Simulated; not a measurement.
**FeAgO2: which magnetic order is lowest**

Wanted: the moments of FeAgO2 and the energy of each order that was tried.

Main program and level: unnamed code; PBEsol with U = 4.5 eV on Fe d; plane-wave spin-polarised DFT, collinear, default PAW files, self-consistent single point.

This is a report of a sequence of runs, with most program output left out.

The database entry behind the starting cell has ideal inner coordinates that were not refined, so it need not match the best structure at ambient conditions.

In doubt: warnings of the run leave room for a lower electronic state (step 2), so energies may not be the lowest and differences between runs may mislead; couplings from runs with rigid moments are approximate, which bears on exchange couplings and what follows from them.

### Step 1. The starting structure

It takes space group P6_3/mmc (No. 194, hexagonal). The conventional cell has a = 3.039 Å, b = 3.039 Å, c = 12.395 Å, α = 90.00°, β = 90.00°, γ = 120.00°. Fe has 6 O at 2.04 Å nearest. Nearest to Ag lie 2 O at 2.07 Å. Nearest to O lie 3 Fe at 2.04 Å and 1 Ag at 2.07 Å. Farther neighbours and most contacts between anions are not listed.

### Step 2. Start 1: ferro ++

The first start has every moment pointing the same way.

The input, input.yaml:

```yaml
crystal:
  lattice:
    - [3.039, 0.0, 0.0]
    - [-1.5195, 2.6318512021, 0.0]
    - [0.0, 0.0, 12.395]
  atoms:
    - { symbol: Fe, position: [0.0, 0.0, 0.0], spin: 4.0 }
    - { symbol: Fe, position: [0.0, 0.0, 0.5], spin: 4.0 }
    - { symbol: Ag, position: [0.3333333333, 0.6666666667, 0.25] }
    - { symbol: Ag, position: [0.6666666667, 0.3333333333, 0.75] }
    - { symbol: O, position: [0.3333333333, 0.6666666667, 0.0833] }
    - { symbol: O, position: [0.6666666667, 0.3333333333, 0.5833] }
    - { symbol: O, position: [0.3333333333, 0.6666666667, 0.4167] }
    - { symbol: O, position: [0.6666666667, 0.3333333333, 0.9167] }
magnetization:
  spin_polarized: true
kpoints:
  mp_grid: { grid: [10, 10, 4] }
hamiltonian:
  xc: pbesol
  hubbard:
    sites: [{ species: Fe, l: d, u_eff: 4.5 }]
    projectors: ortho-atomic
scf:
  occupations: { method: fermi_dirac, width: 0.1 }
checkpoint:
  write: ground.run
  compress: false
  write_wavefunctions: false
  write_every: 100000
output:
  write_density: true
  write_potential: true
  elf: true
  volumetric_format: npy
```

On the command line:

```console
$ dft run input.yaml --threads 4 --pin off --max-ram 8192MiB --backend cpu --events-out ev --progress --plain --runs-dir out
```

Wall time 16 s (4 threads of Arm Neoverse V1, shared host); peak memory 0.74 GiB; 61 s of CPU time.

Site moment by atom:

```csv
atom,site moment (μB)
Fe1,3.93
Fe2,3.93
Ag3,0.04
Ag4,0.04
O5,0.29
O6,0.29
O7,0.29
O8,0.29
```

The run ends ferromagnetic, with moments up to 3.93 μB.

Spin density in the ac plane at fractional y = 0.333, with atoms of Ag and O within 0.2 Å of it.

Ten even steps from '0' (0.00 e/Å³) to '9' (0.43 e/Å³), each cell a mean:
```
1233210001111000
0000000037998410
0000000023444210
0000000000000000
0000000000000000
0000000000110000
0000000000000000
0000000000000000
0000000001111000
0000000136787410
0111100024675200
2344321000000000
1122110000000000
0000000000000000
0000000000000000
0000000000000000
0000000000000000
0000000000000000
0000000000000000
0000000000000000
0000000000000000
0000000000000000
0000000000000000
2233321000000001
```
Columns run along a (3.0 Å), rows up along c (12.4 Å). Atoms in or near the plane, at fractional coordinates: Ag at (0.67, 0.75), O at (0.67, 0.58), O at (0.67, 0.92).

Valence density in the ac plane at fractional y = 0.333, with atoms of Ag and O within 0.2 Å of it. It is the smooth field of the valence electrons, not physical close to the nuclei.

Ten steps, logarithmic in the rise over the least value, from '0' (0 e/Å³) to '9' (17 e/Å³), each cell a mean:
```
2222222234454332
2111112457777643
1000012356776542
0000001223333321
1100012356676542
2111124689999864
2110123578998764
1000011234554321
1000001234554321
1100012457777643
2111112356776543
2222222223333222
2233221100000011
2233221100000001
1222211000000001
0111110000000000
1222211100000001
2344432110000112
2333332110000011
1111111000000000
1111110000000000
1222221100000001
2233221100000011
2233221111111111
```
Columns run along a (3.0 Å), rows up along c (12.4 Å). Atoms in or near the plane, at fractional coordinates: Ag at (0.67, 0.75), O at (0.67, 0.58), O at (0.67, 0.92).

ELF in the ac plane at fractional y = 0.333, with atoms of Ag and O within 0.2 Å of it. It is the smooth field of the valence electrons, not physical close to the nuclei.

Ten even steps from '0' (0.02) to '9' (0.81), each cell a mean:
```
1111112578888753
4100137998657998
4100136899879997
1000012334554432
1100112344554432
3211124578998764
2111123567887654
1100011222333221
2000013567787764
5200147998657998
3100125899778996
1111111246666531
1122211100000001
4566553210000013
4666653100000012
1122111000000000
1222221110000111
3344432211111122
2333332211111112
1111111100000001
2333321000000001
5677754200000013
3344432100000012
1111110111222110
```
Columns run along a (3.0 Å), rows up along c (12.4 Å). Atoms in or near the plane, at fractional coordinates: Ag at (0.67, 0.75), O at (0.67, 0.58), O at (0.67, 0.92).

### Step 3. Order 2, typed as antiferro q=(0,1/2,0) +−+−

Wavevectors q are in fractions of the reciprocal vectors of the first cell as typed.

Opposed moments come next; the k mesh has the same density, so that energies compare.

To compare like with like, the orbital state of the lowest run so far is carried over.

This order needs a doubled cell of 16 atoms.

The input, input.yaml:

```yaml
crystal:
  lattice:
    - [3.039, 0.0, 0.0]
    - [-3.039, 5.2637024042, 0.0]
    - [0.0, 0.0, 12.395]
  atoms:
    - { symbol: Fe, position: [0.0, 0.0, 0.0], spin: 4.0 }
    - { symbol: Fe, position: [0.0, 0.5, 0.0], spin: -4.0 }
    - { symbol: Fe, position: [0.0, 0.0, 0.5], spin: 4.0 }
    - { symbol: Fe, position: [0.0, 0.5, 0.5], spin: -4.0 }
    - { symbol: Ag, position: [0.3333333333, 0.3333333334, 0.25] }
    - { symbol: Ag, position: [0.3333333333, 0.8333333333, 0.25] }
    - { symbol: Ag, position: [0.6666666667, 0.1666666666, 0.75] }
    - { symbol: Ag, position: [0.6666666667, 0.6666666666, 0.75] }
    - { symbol: O, position: [0.3333333333, 0.3333333334, 0.0833] }
    - { symbol: O, position: [0.3333333333, 0.8333333333, 0.0833] }
    - { symbol: O, position: [0.6666666667, 0.1666666666, 0.5833] }
    - { symbol: O, position: [0.6666666667, 0.6666666666, 0.5833] }
    - { symbol: O, position: [0.3333333333, 0.3333333334, 0.4167] }
    - { symbol: O, position: [0.3333333333, 0.8333333333, 0.4167] }
    - { symbol: O, position: [0.6666666667, 0.1666666666, 0.9167] }
    - { symbol: O, position: [0.6666666667, 0.6666666666, 0.9167] }
magnetization:
  spin_polarized: true
kpoints:
  mp_grid: { grid: [10, 5, 4] }
hamiltonian:
  xc: pbesol
  hubbard:
    occupation_matrices:
      a0_more:
        matrix:
          - [0.9979, 0.0, 0.0, 0.0, 0.0]
          - [0.0, 0.9962, 0.0, 0.0, -0.0016]
          - [0.0, 0.0, 0.9962, -0.0016, 0.0]
          - [0.0, 0.0, -0.0016, 0.9965, 0.0]
          - [0.0, -0.0016, 0.0, 0.0, 0.9965]
      a0_less:
        matrix:
          - [0.0655, 0.0, 0.0, 0.0, 0.0]
          - [0.0, 0.2331, 0.0, 0.0, 0.1201]
          - [0.0, 0.0, 0.2331, 0.1201, 0.0]
          - [0.0, 0.0, 0.1201, 0.1846, 0.0]
          - [0.0, 0.1201, 0.0, 0.0, 0.1846]
      a1_more:
        matrix:
          - [0.9979, 0.0, 0.0, 0.0, 0.0]
          - [0.0, 0.9962, 0.0, 0.0, 0.0016]
          - [0.0, 0.0, 0.9962, 0.0016, 0.0]
          - [0.0, 0.0, 0.0016, 0.9965, 0.0]
          - [0.0, 0.0016, 0.0, 0.0, 0.9965]
      a1_less:
        matrix:
          - [0.0655, 0.0, 0.0, 0.0, 0.0]
          - [0.0, 0.2331, 0.0, 0.0, -0.1201]
          - [0.0, 0.0, 0.2331, -0.1201, 0.0]
          - [0.0, 0.0, -0.1201, 0.1846, 0.0]
          - [0.0, -0.1201, 0.0, 0.0, 0.1846]
    sites:
      - { site: 0, l: d, u_eff: 4.5, starting_ns: [{ spin: up, occupation_matrix: a0_more }, { spin: down, occupation_matrix: a0_less }] }
      - { site: 1, l: d, u_eff: 4.5, starting_ns: [{ spin: up, occupation_matrix: a0_less }, { spin: down, occupation_matrix: a0_more }] }
      - { site: 2, l: d, u_eff: 4.5, starting_ns: [{ spin: up, occupation_matrix: a1_more }, { spin: down, occupation_matrix: a1_less }] }
      - { site: 3, l: d, u_eff: 4.5, starting_ns: [{ spin: up, occupation_matrix: a1_less }, { spin: down, occupation_matrix: a1_more }] }
    projectors: ortho-atomic
scf:
  occupations: { method: fermi_dirac, width: 0.1 }
  lower_state_search: "off"
checkpoint:
  write: ground.run
  compress: false
  write_wavefunctions: false
  write_every: 100000
```

The job ended after 52 s (4 threads; peak memory 2.3 GiB; 3.4 min of CPU time).

Site moment by atom:

```csv
atom,site moment (μB)
Fe1,3.91
Fe2,-3.91
Fe3,3.91
Fe4,-3.91
Ag5,0.00
Ag6,0.00
Ag7,0.00
Ag8,0.00
O9,-0.09
O10,0.09
O11,0.09
O12,-0.09
O13,-0.09
O14,0.09
O15,0.09
O16,-0.09
```

The run ends antiferromagnetic, with moments up to 3.91 μB, 6.08 meV an atom below the first run in free energy.

### Step 4. Start 3: antiferro +−

A self-consistent run from these starting moments shows which magnetic state they lead to.

The shells start from the occupation matrices of the lowest run so far, in the hope that the orders share one orbital state.

The input, input.yaml:

```yaml
crystal:
  lattice:
    - [3.039, 0.0, 0.0]
    - [-1.5195, 2.6318512021, 0.0]
    - [0.0, 0.0, 12.395]
  atoms:
    - { symbol: Fe, position: [0.0, 0.0, 0.0], spin: 4.0 }
    - { symbol: Fe, position: [0.0, 0.0, 0.5], spin: -4.0 }
    - { symbol: Ag, position: [0.3333333333, 0.6666666667, 0.25] }
    - { symbol: Ag, position: [0.6666666667, 0.3333333333, 0.75] }
    - { symbol: O, position: [0.3333333333, 0.6666666667, 0.0833] }
    - { symbol: O, position: [0.6666666667, 0.3333333333, 0.5833] }
    - { symbol: O, position: [0.3333333333, 0.6666666667, 0.4167] }
    - { symbol: O, position: [0.6666666667, 0.3333333333, 0.9167] }
magnetization:
  spin_polarized: true
kpoints:
  mp_grid: { grid: [10, 10, 4] }
hamiltonian:
  xc: pbesol
  hubbard:
    occupation_matrices:
      a0_more:
        matrix:
          - [0.9975, 0.0, 0.0004, 0.0001, 0.0]
          - [0.0, 0.9939, 0.0, 0.0, -0.0023]
          - [0.0004, 0.0, 0.995, -0.0023, 0.0]
          - [0.0001, 0.0, -0.0023, 0.9961, 0.0]
          - [0.0, -0.0023, 0.0, 0.0, 0.9962]
      a0_less:
        matrix:
          - [0.0727, 0.0, -0.0039, 0.0033, 0.0]
          - [0.0, 0.2463, 0.0, 0.0, 0.1143]
          - [-0.0039, 0.0, 0.227, 0.1146, 0.0]
          - [0.0033, 0.0, 0.1146, 0.1809, 0.0]
          - [0.0, 0.1143, 0.0, 0.0, 0.1886]
      a1_more:
        matrix:
          - [0.9975, 0.0, -0.0004, 0.0001, 0.0]
          - [0.0, 0.9939, 0.0, 0.0, 0.0023]
          - [-0.0004, 0.0, 0.995, 0.0023, 0.0]
          - [0.0001, 0.0, 0.0023, 0.9961, 0.0]
          - [0.0, 0.0023, 0.0, 0.0, 0.9962]
      a1_less:
        matrix:
          - [0.0727, 0.0, 0.0039, 0.0033, 0.0]
          - [0.0, 0.2463, 0.0, 0.0, -0.1143]
          - [0.0039, 0.0, 0.227, -0.1146, 0.0]
          - [0.0033, 0.0, -0.1146, 0.1809, 0.0]
          - [0.0, -0.1143, 0.0, 0.0, 0.1886]
    sites:
      - { site: 0, l: d, u_eff: 4.5, starting_ns: [{ spin: up, occupation_matrix: a0_more }, { spin: down, occupation_matrix: a0_less }] }
      - { site: 1, l: d, u_eff: 4.5, starting_ns: [{ spin: up, occupation_matrix: a1_less }, { spin: down, occupation_matrix: a1_more }] }
    projectors: ortho-atomic
scf:
  occupations: { method: fermi_dirac, width: 0.1 }
  lower_state_search: "off"
checkpoint:
  write: ground.run
  compress: false
  write_wavefunctions: false
  write_every: 100000
```

Elapsed: 27 s, on 4 threads; peak memory 1.3 GiB; 1.8 min of CPU time.

Site moment by atom:

```csv
atom,site moment (μB)
Fe1,3.93
Fe2,-3.93
Ag3,0.00
Ag4,0.00
O5,0.28
O6,-0.28
O7,-0.28
O8,0.28
```

The run ends antiferromagnetic, with moments up to 3.93 μB, 2.36 meV an atom below the first run in free energy.

### Step 5. Run 4 (antiferro q=(0,0,1/2) +−+−)

To compare like with like, the orbital state of the lowest run so far is carried over.

The cell is doubled to 16 atoms to hold this order.

Edit input.yaml of step 4 so:

```diff
@@ -4,3 +4,3 @@
     - [-1.5195, 2.6318512021, 0.0]
-    - [0.0, 0.0, 12.395]
+    - [0.0, 0.0, 24.79]
   atoms:
@@ -8,8 +8,16 @@
     - { symbol: Fe, position: [0.0, 0.0, 0.5], spin: -4.0 }
-    - { symbol: Ag, position: [0.3333333333, 0.6666666667, 0.25] }
-    - { symbol: Ag, position: [0.6666666667, 0.3333333333, 0.75] }
-    - { symbol: O, position: [0.3333333333, 0.6666666667, 0.0833] }
-    - { symbol: O, position: [0.6666666667, 0.3333333333, 0.5833] }
-    - { symbol: O, position: [0.3333333333, 0.6666666667, 0.4167] }
-    - { symbol: O, position: [0.6666666667, 0.3333333333, 0.9167] }
+    - { symbol: Fe, position: [0.0, 0.0, 0.25], spin: 4.0 }
+    - { symbol: Fe, position: [0.0, 0.0, 0.75], spin: -4.0 }
+    - { symbol: Ag, position: [0.3333333333, 0.6666666667, 0.125] }
+    - { symbol: Ag, position: [0.3333333333, 0.6666666667, 0.625] }
+    - { symbol: Ag, position: [0.6666666667, 0.3333333333, 0.375] }
+    - { symbol: Ag, position: [0.6666666667, 0.3333333333, 0.875] }
+    - { symbol: O, position: [0.3333333333, 0.6666666667, 0.04165] }
+    - { symbol: O, position: [0.3333333333, 0.6666666667, 0.54165] }
+    - { symbol: O, position: [0.6666666667, 0.3333333333, 0.29165] }
+    - { symbol: O, position: [0.6666666667, 0.3333333333, 0.79165] }
+    - { symbol: O, position: [0.3333333333, 0.6666666667, 0.20835] }
+    - { symbol: O, position: [0.3333333333, 0.6666666667, 0.70835] }
+    - { symbol: O, position: [0.6666666667, 0.3333333333, 0.45835] }
+    - { symbol: O, position: [0.6666666667, 0.3333333333, 0.95835] }
 magnetization:
@@ -17,3 +25,3 @@
 kpoints:
-  mp_grid: { grid: [10, 10, 4] }
+  mp_grid: { grid: [10, 10, 2] }
 hamiltonian:
@@ -52,3 +60,5 @@
       - { site: 0, l: d, u_eff: 4.5, starting_ns: [{ spin: up, occupation_matrix: a0_more }, { spin: down, occupation_matrix: a0_less }] }
-      - { site: 1, l: d, u_eff: 4.5, starting_ns: [{ spin: up, occupation_matrix: a1_less }, { spin: down, occupation_matrix: a1_more }] }
+      - { site: 1, l: d, u_eff: 4.5, starting_ns: [{ spin: up, occupation_matrix: a0_less }, { spin: down, occupation_matrix: a0_more }] }
+      - { site: 2, l: d, u_eff: 4.5, starting_ns: [{ spin: up, occupation_matrix: a1_more }, { spin: down, occupation_matrix: a1_less }] }
+      - { site: 3, l: d, u_eff: 4.5, starting_ns: [{ spin: up, occupation_matrix: a1_less }, { spin: down, occupation_matrix: a1_more }] }
     projectors: ortho-atomic
```

Wall time 70 s (4 threads); peak memory 2.2 GiB.

The run ends antiferromagnetic, with moments up to 3.93 μB, 1.18 meV an atom below the first run in free energy.

### Step 6. Start 5: ferro ++

An open shell under U can end in several orbital states, so this order is run again from the occupation matrices of the lowest run so far.

The input, input.yaml:

```yaml
crystal:
  lattice:
    - [3.039, 0.0, 0.0]
    - [-1.5195, 2.6318512021, 0.0]
    - [0.0, 0.0, 12.395]
  atoms:
    - { symbol: Fe, position: [0.0, 0.0, 0.0], spin: 4.0 }
    - { symbol: Fe, position: [0.0, 0.0, 0.5], spin: 4.0 }
    - { symbol: Ag, position: [0.3333333333, 0.6666666667, 0.25] }
    - { symbol: Ag, position: [0.6666666667, 0.3333333333, 0.75] }
    - { symbol: O, position: [0.3333333333, 0.6666666667, 0.0833] }
    - { symbol: O, position: [0.6666666667, 0.3333333333, 0.5833] }
    - { symbol: O, position: [0.3333333333, 0.6666666667, 0.4167] }
    - { symbol: O, position: [0.6666666667, 0.3333333333, 0.9167] }
magnetization:
  spin_polarized: true
kpoints:
  mp_grid: { grid: [10, 10, 4] }
hamiltonian:
  xc: pbesol
  hubbard:
    occupation_matrices:
      a0_more:
        matrix:
          - [0.9975, 0.0, 0.0004, 0.0001, 0.0]
          - [0.0, 0.9939, 0.0, 0.0, -0.0023]
          - [0.0004, 0.0, 0.995, -0.0023, 0.0]
          - [0.0001, 0.0, -0.0023, 0.9961, 0.0]
          - [0.0, -0.0023, 0.0, 0.0, 0.9962]
      a0_less:
        matrix:
          - [0.0727, 0.0, -0.0039, 0.0033, 0.0]
          - [0.0, 0.2463, 0.0, 0.0, 0.1143]
          - [-0.0039, 0.0, 0.227, 0.1146, 0.0]
          - [0.0033, 0.0, 0.1146, 0.1809, 0.0]
          - [0.0, 0.1143, 0.0, 0.0, 0.1886]
      a1_more:
        matrix:
          - [0.9975, 0.0, -0.0004, 0.0001, 0.0]
          - [0.0, 0.9939, 0.0, 0.0, 0.0023]
          - [-0.0004, 0.0, 0.995, 0.0023, 0.0]
          - [0.0001, 0.0, 0.0023, 0.9961, 0.0]
          - [0.0, 0.0023, 0.0, 0.0, 0.9962]
      a1_less:
        matrix:
          - [0.0727, 0.0, 0.0039, 0.0033, 0.0]
          - [0.0, 0.2463, 0.0, 0.0, -0.1143]
          - [0.0039, 0.0, 0.227, -0.1146, 0.0]
          - [0.0033, 0.0, -0.1146, 0.1809, 0.0]
          - [0.0, -0.1143, 0.0, 0.0, 0.1886]
    sites:
      - { site: 0, l: d, u_eff: 4.5, starting_ns: [{ spin: up, occupation_matrix: a0_more }, { spin: down, occupation_matrix: a0_less }] }
      - { site: 1, l: d, u_eff: 4.5, starting_ns: [{ spin: up, occupation_matrix: a1_more }, { spin: down, occupation_matrix: a1_less }] }
    projectors: ortho-atomic
scf:
  occupations: { method: fermi_dirac, width: 0.1 }
  lower_state_search: "off"
checkpoint:
  write: ground.run
  compress: false
  write_wavefunctions: false
  write_every: 100000
```

Elapsed: 26 s, on 4 threads; peak memory 1.1 GiB.

The run ends ferromagnetic, with moments up to 3.93 μB.

It ends on the same state as the earlier run of this order.

### Step 7. Ranking

Lowest of the starts tried; no proof of the ground state. Ranking, by row:

```csv
typed order,final state,order kept,energy over the lowest (meV an atom),energy (meV a magnetic atom),largest moment (μB),net moment (μB a cell),atoms
"antiferro q=(0,1/2,0) +-+-",antiferromagnetic,yes,0,0,3.91,0,16
antiferro +-,antiferromagnetic,yes,3.718,14.87,3.93,0,8
"antiferro q=(0,0,1/2) +-+-",antiferromagnetic,yes,4.895,19.58,3.933,0,16
ferro ++,ferromagnetic,yes,6.076,24.3,3.935,9.998,8
```

### Step 8. Check by the couplings

Couplings from a run on the lowest state (rigid moments), the nearest shells, then any above a tenth of the largest J:

```csv
pair,distance (Å),mean J (meV),range within the shell (meV)
Fe–Fe,3.04,-8.12,0.13
Fe–Fe,5.26,-0.852,0
Fe–Fe,6.08,-1.48,0.052
Fe–Fe,6.20,-1.15,0
Fe–Fe,6.90,-0.131,0.014
Fe–Fe,8.04,-0.0391,0.032
Fe–Fe,8.13,-0.117,0.010
Fe–Fe,8.68,-0.0976,0.0096
```

With E = −Σ J e·e over ordered pairs, summed pair by pair out to 10.15 Å, the orders cost (meV a magnetic atom):

```csv
typed order,self-consistent,from the couplings
"antiferro q=(0,1/2,0) +-+-",0.0,0.0
antiferro +-,14.9,62.7
"antiferro q=(0,0,1/2) +-+-",19.6,69.7
ferro ++,24.3,76.6
```

### Step 9. Outcome

```
lowest state found                : antiferromagnetic (typed antiferro q=(0,1/2,0) +−+−)
largest site moment in that state : 3.91 μB
net moment a cell in that state   : 0 μB
next state                        : antiferromagnetic, 14.9 meV a magnetic atom higher
```

**Reading.** Of the runs that finished, the antiferromagnetic state from the start «antiferro q=(0,1/2,0) +−+−» lies lowest, with moments up to 3.91 μB, 15 meV a magnetic atom below the next, another antiferromagnetic state. The moments on Fe change by no more than 1 % between the orders, so they keep their size. A coupling run on the lowest state with moments reads a negative rotation (-73 meV a cell at q = (0.30, -0.40, 0.00) of its cell, a point of a coarse mesh), so another order, collinear or not, may lie lower; for orders in the ranking the self-consistent energies outweigh this reading. The couplings rank the orders as the self-consistent runs do, but miss their sizes by more than the largest.

Caveats: Only 4 distinct end states were reached, which is no proof of the ground state: further patterns and wavevectors are not in the ranking. The cell is a database entry; whether it is the phase that this substance takes at low temperature was not checked, so the results belong to this structure alone. The program's own search for lower states was off in the run that this rests on.

[Logs and program files are shortened in this print: banners, set-up blocks, solver, clock and traceback lines can be left out without a mark of their own.]

[Logs are printed without paths, hosts, clocks, repeated set-up lines and the standing remarks that a program may print on its own settings, such as how far it seeks lower states.]

[Hosts, paths, dates, database ids (printed as entryN), source tags and the programs' standing remarks are cut or masked in the printed files.]

[Where a cell is said to come from a database of computed structures, the database is the Materials Project.]
